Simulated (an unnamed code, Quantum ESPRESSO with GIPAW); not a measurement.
# C_Q, η_Q and the second-order shift of 43Ca in CaClF (Rorisite)

A plane-wave PAW calculation (PBEsol, the unnamed code) gives this electric field gradient, in 10²¹ V/m² and Cartesian axes, at one Ca site of CaClF (Rorisite) (atom 1; CaF4Cl5; site symmetry 4mm):

```
     -0.3322        0.0000        0.0000
      0.0000       -0.3322        0.0000
      0.0000        0.0000        0.6643
```

43Ca has spin 7/2, Q = -0.0408 barn and |γ|/2π = 2.8689 MHz/T. The cell is the P4/nmm form of a database entry, atoms relaxed, static and at 0 K. 

**Task.** Find C_Q, η_Q and ν_Q, and the shift and width of the central transition under fast MAS at 11.7 T and 20 T.

1. The tensor is symmetric and traceless. Its eigenvalues, ordered by size, are V_xx = -0.3322, V_yy = -0.3322 and V_zz = 0.6643.

2. η_Q = (V_xx − V_yy)/V_zz = 0.000.

3. C_Q = eQV_zz/h. One unit of 10²¹ V/m² with one barn gives 24.18 MHz, so C_Q = 24.18 × −0.0408 × 0.6643 = -0.655 MHz. A spectrum shows its size, not its sign.

4. ν_Q = 3C_Q/[2I(2I−1)] = 0.047 MHz in size, and P_Q = |C_Q|√(1 + η²/3) = 0.655 MHz.

5. The resonances lie at ν0 = 33.57 and 57.38 MHz, so ν_Q/ν0 is 0.001 at most and second order holds. The centre of gravity moves by δ_Q = −(3/40)(P_Q/ν0)² F × 10⁶ ppm, with F = [I(I+1) − 3/4]/[I²(2I−1)²] = 0.03401: -0.972 ppm at 11.7 T and -0.333 ppm at 20 T.

6. Summing the second-order term over orientations gives a full width of 2.08 ppm (0.070 kHz) and 0.713 ppm (0.041 kHz). In ppm both fall as 1/B²: (11.7/20)² = 0.342. The spinning rate must pass the static width for this shape to show cleanly.

Run time: 1.6 s on 2 threads of Arm Neoverse V2, shared host (unnamed code, SCF and fields at the nuclei, PBEsol, CaClF, 6 atoms, k-mesh 5×5×3, cutoff 420 eV).

[Banner, clock, file and message-heading lines were taken out of the pw.x and gipaw.x logs.]

[Logs are printed without paths, hosts, clocks, repeated set-up lines and the standing remarks that a program may print on its own settings, such as how far it seeks lower states.]

[Hosts, paths, dates, database ids (printed as entryN), source tags and the programs' standing remarks are cut or masked in the printed files.]

[This study's Quantum ESPRESSO runs used a patched development version (8.0dev).]
